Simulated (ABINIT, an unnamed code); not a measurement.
## Cu2O (Cuprite): G0W0 with ABINIT, start to end

Aim: the G0W0 gap of Cu2O (Cuprite) on LDA, step by step.

Method: LDA and many-body steps on it, plane waves, in ABINIT 10.8.3.

The database entry behind the starting cell differs from later determinations by our own check (0.1 to 0.3 % short, probably kX units), so it need not match the best structure at ambient conditions.

In doubt: a PseudoDojo file used here is known to give poor structures and forces, which bears on pressures, cells, forces and phonons.

**1. The starting structure**

The structure is cubic, space group Pn-3m (No. 224). The conventional cell has a = 4.260 Å, b = 4.260 Å, c = 4.260 Å, α = 90.00°, β = 90.00°, γ = 90.00°. Nearest to Cu lie 2 O at 1.84 Å. O has 4 Cu at 1.84 Å nearest. Farther neighbours and most contacts between anions are not listed.

The cell and positions come from the Crystallography Open Database and are kept as given unless a step says otherwise.

**2. Ground state**

This step: ABINIT 10.8.3; DFT, LDA, plane waves, norm-conserving pseudopotentials.

The ground-state density comes first.

Contents of run.abi:

```
acell 3*1.0 Angstrom
rprim 
  4.260000000000 0.000000000000 0.000000000000
  0.000000000000 4.260000000000 0.000000000000
  0.000000000000 0.000000000000 4.260000000000
ntypat 2
znucl 29 8
natom 6
typat 1 1 1 1 2 2
xred 
  0.250000000000 0.250000000000 0.250000000000
  0.250000000000 0.750000000000 0.750000000000
  0.750000000000 0.750000000000 0.250000000000
  0.750000000000 0.250000000000 0.750000000000
  0.000000000000 0.000000000000 0.000000000000
  0.500000000000 0.500000000000 0.500000000000
pp_dirpath "pseudos"
pseudos "Cu.upf, O.upf"
ecut 38
ngkpt 6 6 6
nshiftk 1
shiftk 0 0 0
kptopt 1
chksymbreak 0
nband 51
occopt 1
tolvrs 1e-10
nstep 60
prtwf 0
optforces 0
optstress 0
indata_prefix "in"
outdata_prefix "out"
tmpdata_prefix "tmp"
```

Command:

```
$ OMP_NUM_THREADS=1 mpirun -n 16 abinit run.abi > log
```

Numbers of over 12 decimals in the logs are rounded to 6 here.

The log of the run:

```text
.Version 10.8.3 of ABINIT. v10.8.2 released Aug 2026.

 Symmetries : space group Pn -3 m (#224); Bravais cP (primitive cubic)
================================================================================
 Values of the parameters that define the memory need of the present run
     intxc =       0    ionmov =       0      iscf =       7    lmnmax =       6
     lnmax =       6     mgfft =      48  mpssoang =       3    mqgrid =    3001
     natom =       6  nloc_mem =       1    nspden =       1   nspinor =       1
    nsppol =       1      nsym =      48    n1xccc =    2501    ntypat =       2
    occopt =       1   xclevel =       1
-    mband =          51        mffmem =           1         mkmem =           2
       mpw =        5868          nfft =      110592          nkpt =          20
================================================================================
  Rough estimation (10% accuracy) of disk space for files :
================================================================================

--------------------------------------------------------------------------------
------------- Echo of variables that govern the present computation ------------
--------------------------------------------------------------------------------
 -outvars: echo values of preprocessed input variables --------
            acell      1.8897261259E+00  1.8897261259E+00  1.8897261259E+00 Bohr

      chksymbreak           0
             ecut      3.80000000E+01 Hartree
-          fftalg         312

              ixc       -1012
              kpt      0.00000000E+00  0.00000000E+00  0.00000000E+00
                       1.66666667E-01  0.00000000E+00  0.00000000E+00
                       3.33333333E-01  0.00000000E+00  0.00000000E+00
                       5.00000000E-01  0.00000000E+00  0.00000000E+00
                       1.66666667E-01  1.66666667E-01  0.00000000E+00
                       3.33333333E-01  1.66666667E-01  0.00000000E+00
                       5.00000000E-01  1.66666667E-01  0.00000000E+00
                       3.33333333E-01  3.33333333E-01  0.00000000E+00
                       5.00000000E-01  3.33333333E-01  0.00000000E+00
   [... 9 further rows ...]
                       5.00000000E-01  5.00000000E-01  3.33333333E-01
                       5.00000000E-01  5.00000000E-01  5.00000000E-01
         kptrlatt        6    0    0      0    6    0      0    0    6
          kptrlen      4.83013998E+01
P           mkmem           2
            natom           6
            nband          51
            ngfft          48      48      48
             nkpt          20
            nstep          60
             nsym          48
           ntypat           2
              occ      2.000000  2.000000  2.000000  2.000000  2.000000  2.000000
                       2.000000  2.000000  2.000000  2.000000  2.000000  2.000000
                       2.000000  2.000000  2.000000  2.000000  2.000000  2.000000
                       2.000000  2.000000  2.000000  2.000000  2.000000  2.000000
                       2.000000  2.000000  2.000000  2.000000  2.000000  2.000000
                       2.000000  2.000000  2.000000  2.000000  2.000000  2.000000
                       2.000000  2.000000  2.000000  2.000000  2.000000  2.000000
                       2.000000  2.000000  0.000000  0.000000  0.000000  0.000000
[...]
optforces           0
        optstress           0
            prtwf           0
            rprim      4.2600000000E+00  0.0000000000E+00  0.0000000000E+00
[...]
spgroup         224

           tolvrs      1.00000000E-10

             xred      2.5000000000E-01  2.5000000000E-01  2.5000000000E-01
[...]
znucl       29.00000    8.00000

================================================================================

 chkinp: Checking input parameters for consistency.

================================================================================
== DATASET  1 ==================================================================
-   mpi_nproc: 16, omp_nthreads: 1 (-1 if OMP is not activated)
-    --> not optimal distribution: autoparal keyword recommended in input file <--

--- !DatasetInfo
iteration_state: {dtset: 1, }
dimensions: {natom: 6, nkpt: 20, mband: 51, nsppol: 1, nspinor: 1, nspden: 1, mpw: 5868, }
cutoff_energies: {ecut:  38.0, pawecutdg:  -1.0, }
electrons: {nelect:   8.80000000E+01, charge:   0.00000000E+00, occopt:   1.00000000E+00, tsmear:   1.00000000E-02, }

 Real(R)+Recip(G) space primitive vectors, cartesian coordinates (Bohr,Bohr^-1):
 R(1)=  8.0502333  0.0000000  0.0000000  G(1)=  0.1242200  0.0000000  0.0000000
 R(2)=  0.0000000  8.0502333  0.0000000  G(2)=  0.0000000  0.1242200  0.0000000
 R(3)=  0.0000000  0.0000000  8.0502333  G(3)=  0.0000000  0.0000000  0.1242200
 Unit cell volume ucvol=  5.2170548E+02 bohr^3
 Angles (23,13,12)=  9.00000000E+01  9.00000000E+01  9.00000000E+01 degrees

 getcut: wavevector=  0.0000  0.0000  0.0000  ngfft=  48  48  48
         ecut(hartree)=     38.000   => boxcut(ratio)=   2.14870

--- Pseudopotential description ------------------------------------------------
- Cu Generated using ONCVPSP code by D. R. Hamann
- 29.00000  19.00000  180309                  znucl, zion, pspdat
12 -1012 2 -1 1456                            pspcod,pspxc,lmax,lloc,mmax
     nproj     2     2     2
  pspatm : epsatm=   21.75811831
         --- l  ekb(1:nproj) -->
[...]
pspatm: atomic psp has been read  and splines computed

- O Generated using ONCVPSP code by D. R. Hamann
-  8.00000   6.00000  201201                  znucl, zion, pspdat
12 -1012 2 -1 926                             pspcod,pspxc,lmax,lloc,mmax
     nproj     2     2     1
  pspatm : epsatm=    6.27558587
         --- l  ekb(1:nproj) -->
[...]
2   -1.033686
 pspatm: atomic psp has been read  and splines computed

   8.76336076E+03                                ecore*ucvol(ha*bohr**3)
--------------------------------------------------------------------------------

_setup2: Arith. and geom. avg. npw (full set) are    5836.662    5836.634

================================================================================

--- !BeginCycle
iteration_state: {dtset: 1, }
solver: {iscf: 7, nstep: 60, nline: 4, wfoptalg: 0, }
tolerances: {tolvrs: 1.00E-10, }

     iter   Etot(hartree)      deltaE(h)  residm     vres2
 ETOT  1  -784.14639239281    -7.841E+02 3.259E-01 9.861E+03
 ETOT  2  -782.04299553574     2.103E+00 1.081E-01 2.921E+04
 ETOT  3  -789.81739263727    -7.774E+00 1.300E-01 2.800E+03
 ETOT  4  -790.23134401585    -4.140E-01 4.800E-02 1.651E+03
 ETOT  5  -790.53440186228    -3.031E-01 3.593E-03 6.741E+02
 ETOT  6  -790.73964943487    -2.052E-01 1.744E-03 7.631E+01
 ETOT  7  -790.76195114227    -2.230E-02 7.934E-04 1.218E+01
 ETOT  8  -790.76639522840    -4.444E-03 5.165E-04 2.396E-01
 ETOT  9  -790.76648162720    -8.640E-05 6.415E-04 1.507E-02
 ETOT 10  -790.76648638623    -4.759E-06 3.068E-04 1.041E-03
 ETOT 11  -790.76648674000    -3.538E-07 4.627E-04 3.888E-05
 ETOT 12  -790.76648675207    -1.208E-08 3.666E-04 5.637E-06
 ETOT 13  -790.76648675404    -1.970E-09 4.995E-04 9.629E-08
 ETOT 14  -790.76648675409    -5.059E-11 2.879E-04 7.188E-11

 At SCF step   14       vres2   =  7.19E-11 < tolvrs=  1.00E-10 =>converged.

--- !ResultsGS
iteration_state: {dtset: 1, }
comment   : Summary of ground state results
lattice_vectors:
- [  8.0502333,   0.0000000,   0.0000000, ]
- [  0.0000000,   8.0502333,   0.0000000, ]
- [  0.0000000,   0.0000000,   8.0502333, ]
lattice_lengths: [   8.05023,    8.05023,    8.05023, ]
lattice_angles: [ 90.000,  90.000,  90.000, ] # degrees, (23, 13, 12)
lattice_volume:   5.2170548E+02
convergence: {deltae: -5.059E-11, res2:  7.188E-11, residm:  2.879E-04, diffor:  0.000E+00, }
etotal    :  -7.90766487E+02
entropy   :   0.00000000E+00
fermie    :   2.10374733E-01
cartesian_stress_tensor: null
pressure_GPa: null
xred      :
- [  2.5000E-01,   2.5000E-01,   2.5000E-01, Cu]
- [  2.5000E-01,   7.5000E-01,   7.5000E-01, Cu]
- [  7.5000E-01,   7.5000E-01,   2.5000E-01, Cu]
- [  7.5000E-01,   2.5000E-01,   7.5000E-01, Cu]
- [  0.0000E+00,   0.0000E+00,   0.0000E+00,  O]
- [  5.0000E-01,   5.0000E-01,   5.0000E-01,  O]
cartesian_forces: null
force_length_stats: {min: null, max: null, mean: null, }

 Integrated electronic density in atomic spheres:
 ------------------------------------------------
 Atom  Sphere_radius  Integrated_density
[...]
================================================================================

 ----iterations are completed or convergence reached----

 Mean square residual over all n,k,spin=   57.627E-08; max=  28.793E-05
 reduced coordinates (array xred) for    6 atoms
[...]
0.750000000000      0.750000000000      0.250000000000
       0.750000000000      0.250000000000      0.750000000000
       0.000000000000      0.000000000000      0.000000000000
       0.500000000000      0.500000000000      0.500000000000
 rms dE/dt=  0.0000E+00; max dE/dt=  0.0000E+00; dE/dt below (all hartree)
    1       0.000000000000      0.000000000000      0.000000000000
    2       0.000000000000      0.000000000000      0.000000000000
    3       0.000000000000      0.000000000000      0.000000000000
    4       0.000000000000      0.000000000000      0.000000000000
    5       0.000000000000      0.000000000000      0.000000000000
    6       0.000000000000      0.000000000000      0.000000000000

 cartesian coordinates (angstrom) at end:
    1      1.065000     1.065000     1.065000
    2      1.065000     3.195000     3.195000
    3      3.195000     3.195000     1.065000
    4      3.195000     1.065000     3.195000
    5      0.000000     0.000000     0.000000
    6      2.130000     2.130000     2.130000
 length scales=  1.889726125908  1.889726125908  1.889726125908 bohr
              =  1.000000000000  1.000000000000  1.000000000000 angstroms
 prteigrs : about to open file out_EIG
 Fermi (or HOMO) energy (hartree) =   0.21037   Average Vxc (hartree)=  -0.43992
 Eigenvalues (hartree) for nkpt=  20  k points:
 kpt#   1, nband= 51, wtk=  0.00463, kpt=  0.0000  0.0000  0.0000 (reduced coord)
  -3.87814   -3.87807   -3.87807   -3.87807   -2.33609   -2.33557   -2.33557   -2.33557
  -2.32558   -2.32558   -2.32526   -2.32526   -2.32526   -2.32522   -2.32522   -2.32522
  -0.52083   -0.49142   -0.06064   -0.06064   -0.06064    0.02981    0.03038    0.03038
   0.03038    0.10086    0.10086    0.10394    0.10394    0.10394    0.13859    0.13859
   0.14242    0.14242    0.14242    0.14741    0.14741    0.14741    0.15692    0.15692
   0.15692    0.21037    0.21037    0.21037    0.22904    0.25425    0.25425    0.49766
   0.49766    0.49766    0.54945
 prteigrs : prtvol=0 or 1, do not print more k-points.

--- !EnergyTerms
iteration_state     : {dtset: 1, }
comment             : Components of total free energy in Hartree
kinetic             :  3.70169259122225E+02
hartree             :  2.78384557551548E+02
xc                  : -1.00265602295433E+02
Ewald energy        : -4.50188719933663E+02
psp_core            :  1.67975248079949E+01
local_psp           : -7.65600981421056E+02
non_local_psp       : -1.40062524585709E+02
total_energy        : -7.90766486754093E+02
total_energy_eV     : -2.15178523014430E+04
band_energy         : -8.36920229369771E+01

== END DATASET(S) ==============================================================
================================================================================

 -outvars: echo values of variables after computation  --------
           etotal     -7.9076648675E+02
            nband          51
             nkpt          20
          spgroup         224
 [... the other variables as echoed above ...]

 Calculation completed.
```

Elapsed: 62 s, on 16 MPI ranks of Arm Neoverse N1, shared host; peak memory 1.3 GiB; 17 min of CPU time.

Numbers from this step:

```yaml
total_energy: -21517.8523 eV
gap: 0.5080 eV
k_of_the_valence_top: 0, 0, 0
k_of_the_conduction_bottom: 0, 0, 0
least_direct_gap: 0.5080 eV
```

The gap is direct, at Γ.

[end of part 1 of 3]

[Paths, hosts, dates, memory and timing lines, banners, echoed tables and standing remarks are left out of the program output.]

[Logs are printed without paths, hosts, clocks, repeated set-up lines and the standing remarks that a program may print on its own settings, such as how far it seeks lower states.]

[Runs of the session that timed out or met a known fault of the program may be left out.]

[Hosts, paths, dates, database ids (printed as entryN), source tags and the programs' standing remarks are cut or masked in the printed files.]

[G0W0 gaps are taken among the corrected bands and points alone; a level outside them can change the order at an edge.]

[Where the unnamed code stands beside ABINIT at settings called matched, ABINIT's density can come from a denser mesh and the files from another edition; pairs whose starting gaps differed by over 0.03 eV were left out, so agreement reads better than it is.]
